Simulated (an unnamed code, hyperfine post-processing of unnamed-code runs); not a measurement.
# Fermi-contact shifts in K3NiO2, part 2 of 2

Aim: the shifts that the unpaired electrons of Ni give to the NMR lines of 39K and 17O in K3NiO2 at 340 K.

DFT, PBEsol+U, plane-wave PAW, default files, collinear spin, scalar-relativistic.

So far. Step 2 (Saturated spin state): Spin density in the ab plane at fractional z = 0.000, with atoms of Ni and K and O within 0.2 Å of it.

### 3. Spin flips

Above the ordering point the moments are not free: their couplings set the Weiss constant, which scales every shift. Reversing one ion measures these couplings, and shows at once how much of each shift that ion sends.

Input file input.yaml:

```yaml
crystal:
  lattice:
    - [6.113448, 0.0, 0.0]
    - [0.0, 6.113448, 0.0]
    - [0.0, 0.0, 7.041111]
  atoms:
    - { symbol: Ni, position: [0.0, 0.0, 0.0], spin: -0.9 }
    - { symbol: Ni, position: [0.5, 0.5, 0.5], spin: 0.9 }
    - { symbol: K, position: [0.5, 0.5, 0.0] }
    - { symbol: K, position: [0.0, 0.0, 0.5] }
    - { symbol: K, position: [0.5, 0.0, 0.25] }
    - { symbol: K, position: [0.0, 0.5, 0.75] }
    - { symbol: K, position: [0.5, 0.0, 0.75] }
    - { symbol: K, position: [0.0, 0.5, 0.25] }
    - { symbol: O, position: [0.2070478176, 0.7929521824, 0.0] }
    - { symbol: O, position: [0.7929521824, 0.2070478176, 0.0] }
    - { symbol: O, position: [0.2929521824, 0.2929521824, 0.5] }
    - { symbol: O, position: [0.7070478176, 0.7070478176, 0.5] }
magnetization:
  spin_polarized: true
kpoints:
  mp_grid: { grid: [4, 4, 3] }
scf:
  lower_state_search: "off"
  occupations: { method: fermi_dirac, width: 0.02 }
hamiltonian:
  xc: pbesol
  hubbard: [{ species: Ni, l: d, u_eff: 5 }]
output:
  efg:
    contact_densities: true
    quadrupole_moments_barn: { Ni: 0.162, K: 0.0603, O: -0.02558 }
  forces: false
```

Launch:

```bash
$ dft run input.yaml --threads 4 --pin off --max-ram 8192MiB --backend cpu --events-out ev --progress --plain --runs-dir out
```

The log of the run:

```text
[a pick of lines, long numbers rounded; other set-up, energy and force rows are left out]
[...]
atom   1  Ni V_zz =   -21.412673   η = 0.6688   by run symmetry: allowed   C_q = -83.8765 MHz
[...]
atom   2  Ni V_zz =   -21.412639   η = 0.6688   by run symmetry: allowed   C_q = -83.8764 MHz
[...]
atom   3  K  V_zz =    -7.298002   η = 0.3715   by run symmetry: allowed   C_q = -10.6408 MHz
[...]
atom   4  K  V_zz =    -7.297990   η = 0.3714   by run symmetry: allowed   C_q = -10.6408 MHz
[...]
atom   5  K  V_zz =    -0.280492   η = 0.0000   by run symmetry: allowed   C_q = -0.4090 MHz
[...]
atom   6  K  V_zz =    -0.280492   η = 0.0000   by run symmetry: allowed   C_q = -0.4090 MHz
[...]
atom   7  K  V_zz =    -0.280492   η = 0.0000   by run symmetry: allowed   C_q = -0.4090 MHz
[...]
atom   8  K  V_zz =    -0.280492   η = 0.0000   by run symmetry: allowed   C_q = -0.4090 MHz
[...]
atom   9  O  V_zz =    -3.440519   η = 0.6563   by run symmetry: allowed   C_q = +2.1280 MHz
[...]
atom  10  O  V_zz =    -3.440519   η = 0.6563   by run symmetry: allowed   C_q = +2.1280 MHz
[...]
atom  11  O  V_zz =    -3.440533   η = 0.6563   by run symmetry: allowed   C_q = +2.1280 MHz
[...]
atom  12  O  V_zz =    -3.440533   η = 0.6563   by run symmetry: allowed   C_q = +2.1280 MHz
[...]
Occupation matrices written to <dir>
```

Elapsed: 20 s, on 4 threads of Arm Neoverse V2, shared host; peak memory 1.1 GiB.

The parallel state has -22948.2211 eV at zero smearing. Each flip reverses one ion with all its periodic images. It gives an energy and, by half the change of the contact field, the share of that set of ions in each shift at 340 K (ppm; atoms of one site can get unlike shares):

```
atom reversed  energy (eV)  change (meV)          K(1)  K(2)            O
          Ni1  -22948.2216          -0.5  -1400 / -714  -685  -344 / -120
```

In mean-field theory Θ = ΔE (S + 1) / (6 S k_B): Θ = -3 K. Couplings between an ion and its own images are missing, and in this cell images lie no farther than 1.2 times the shortest distance between magnetic ions, so couplings that may matter are lost and this Θ is not relied on. Θ = 0 is used for the shifts.

### 4. Cost against result

Spin transfer to the ligands hangs on how far the functional delocalises the open shell, so other levels show how much the fields depend on it.

Contact fields (T) with all moments parallel; times on 4 threads of Arm Neoverse V2, shared host. HSE06 ran on a 3×3×2 mesh, against 4×4×3 for the first row.

```
            level  moment (μB)     time   K(1)    K(2)        O
PBEsol +U Ni 5 eV         2.00     16 s  -1.07  -0.693   -0.235
PBEsol +U Ni 4 eV         2.00     18 s  -1.14  -0.731   -0.216
   LDA +U Ni 5 eV         2.00     14 s  -1.19  -0.659   -0.268
            HSE06         2.00  2.7 min  -1.60   -1.10  0.00478
```

### 5. Shifts at temperature

The shift is δ = B · g μB (S + 1) / (3 k_B (T − Θ)) with g = 2; at 340 K and Θ = 0 K one tesla gives 1976 ppm. The anisotropy is a sum over point dipoles on the Ni ions, scaled alike; on atoms bound to Ni, spin in their own p shell adds an anisotropy that this leaves out.

```
site  nucleus  δ_iso (ppm)  reduced anisotropy (ppm)  asymmetry
K(1)      39K        -2110                        80       0.00
K(2)      39K        -1370                       -29       0.00
   O      17O         -465                       625       0.04
```

The reduced anisotropy is δ_zz − δ_iso, with zz the principal value farthest from δ_iso. The Weiss constant adds its own doubt: exchange couplings from semilocal functionals with a U can miss even their sign, and a Θ lower by 100 K would lower every shift by 23 %.

17O MAS at 9.4 T (54.3 MHz), 30 kHz, 340 K; contact and dipolar shift alone, no orbital or quadrupolar part; lines under 1.5 % of the strongest are left out. Lines of the NMR spectrum (strongest = 100):

```
position (ppm)     label  intensity
       -1017.4      O -1         11
        -464.7  O centre        100
          88.0      O +1        7.6
         640.7      O +2        2.1
```

### 6. Summary of results

```yaml
spin_of_ni: 0.50
weiss_constant_mean_field_rough_not_used: -3 K
39k_contact_shift_at_340_k_theta_0_k: -2110, -1370 ppm
17o_contact_shift_at_340_k_theta_0_k: -465 ppm
```

In words: At 340 K the Ni moments shift 39K on K(1) by -2110 ppm, 39K on K(2) by -1370 ppm and 17O on O by -465 ppm, scaled with a pure Curie law. No measured Weiss constant is at hand, and the one from single flips is too rough to scale with, so the shifts are given for a pure Curie law; each 30 K of Θ would move them by about 9 %. Over the levels shown that keep the moment, the field at K(1) runs from -1.60 T (HSE06) to -1.07 T (PBEsol +U Ni 5 eV); among the sites in the table it changes sign at O. On O the levels differ even in sign, so neither size nor sign of that shift is settled. 2 further runs of this session (trial settings, or flips that did not finish) are not shown. The shift of K(1) and K(2) is negative: the spin density at the nucleus is opposite to the Ni moments, the mark of spin polarisation outweighing delocalisation. All this holds only well above the ordering temperature and the strongest exchange, neither of which is computed. The orbital (chemical) shift and the pseudocontact shift from g anisotropy are not included. For anions bound to the magnetic ion the point-dipole anisotropy lacks the spin in their own p orbitals, and their lines are broad and relax fast. On O total and valence fields differ by over a quarter of the total (by up to 2.9 times the total); that core part hangs on the functional and on the program's treatment of the cores, and where it exceeds the total neither size nor sign of the shift is settled. The dipole sum is for a spherical crystallite; bulk susceptibility, which broadens real lines, and quadrupolar couplings are left out.

[Logs are printed without paths, hosts, clocks, repeated set-up lines and the standing remarks that a program may print on its own settings, such as how far it seeks lower states.]

[Hosts, paths, dates, database ids (printed as entryN), source tags and the programs' standing remarks are cut or masked in the printed files.]
